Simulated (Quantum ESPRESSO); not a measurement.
## BaF2 (Frankdicksonite): pressure against volume, fitted and tested on a withheld row

System: BaF2 (Frankdicksonite), 1 Ba and 2 F in the cell, space group Fm-3m. From the study “BaF2 (Frankdicksonite): phonon frequency against volume, with a fit”.

Method: DFT LDA, scalar-relativistic, plane waves, JTH PAW pseudopotentials (Quantum ESPRESSO 7.5). Settings shared by all rows: cutoff 60 Ry, 8×8×8 k-mesh, fixed occupations, SCF threshold 1.00e-12 Ry.

Each row is one run; the cell is scaled evenly and the fractional positions agree within 0.0002.

Results; the value marked ? is withheld (times on 4 MPI ranks of Intel Xeon Platinum 8488C (Sapphire Rapids), shared host):

```csv
volume (Å³/atom),pressure (GPa),time
17.596,4.602,12 s
18.158,1.837,14 s
18.719,-0.482,14 s
19.281,?,15 s
19.843,-4.056,21 s
```

**Question.** Choose a law, fit it, and give the withheld pressure (volume = 19.281 Å³/atom).

**Law.** The bulk modulus is B = −dP/d ln V, and it changes with volume, so the pressure is fitted as a parabola in u = ln(V/18.719). In symbols, P = c0 + c1 u + c2 u², with pressure in GPa.

**Fit.** Least squares on 4 rows gives c0 = -0.48871, c1 = -71.3825 and c2 = 175.387.

```csv
volume (Å³/atom),u,computed,fit,computed − fit
17.596,-0.061867,4.602,4.5989,0.0031
18.158,-0.030428,1.837,1.8457,-0.0087
18.719,0,-0.482,-0.4887,0.0067
19.843,0.058312,-4.056,-4.0548,-0.0012
```

At V = 18.719, where u = 0, the slope gives B = −dP/d ln V = 71.4 GPa. The fit crosses zero pressure at u = -0.00673, V = 18.59 Å³/atom.

**Prediction.** At volume = 19.281 Å³/atom, u = 0.029581, so the law predicts -2.4468 GPa. The computed value is -2.426 GPa, 0.0208 above the prediction (0.9 % of it). The row lies between fitted rows, so this is an interpolation.

[Host names and launcher messages were left out of these logs when they were recorded.]

[Logs are printed without paths, hosts, clocks, repeated set-up lines and the standing remarks that a program may print on its own settings, such as how far it seeks lower states.]

[Hosts, paths, dates, database ids (printed as entryN), source tags and the programs' standing remarks are cut or masked in the printed files.]
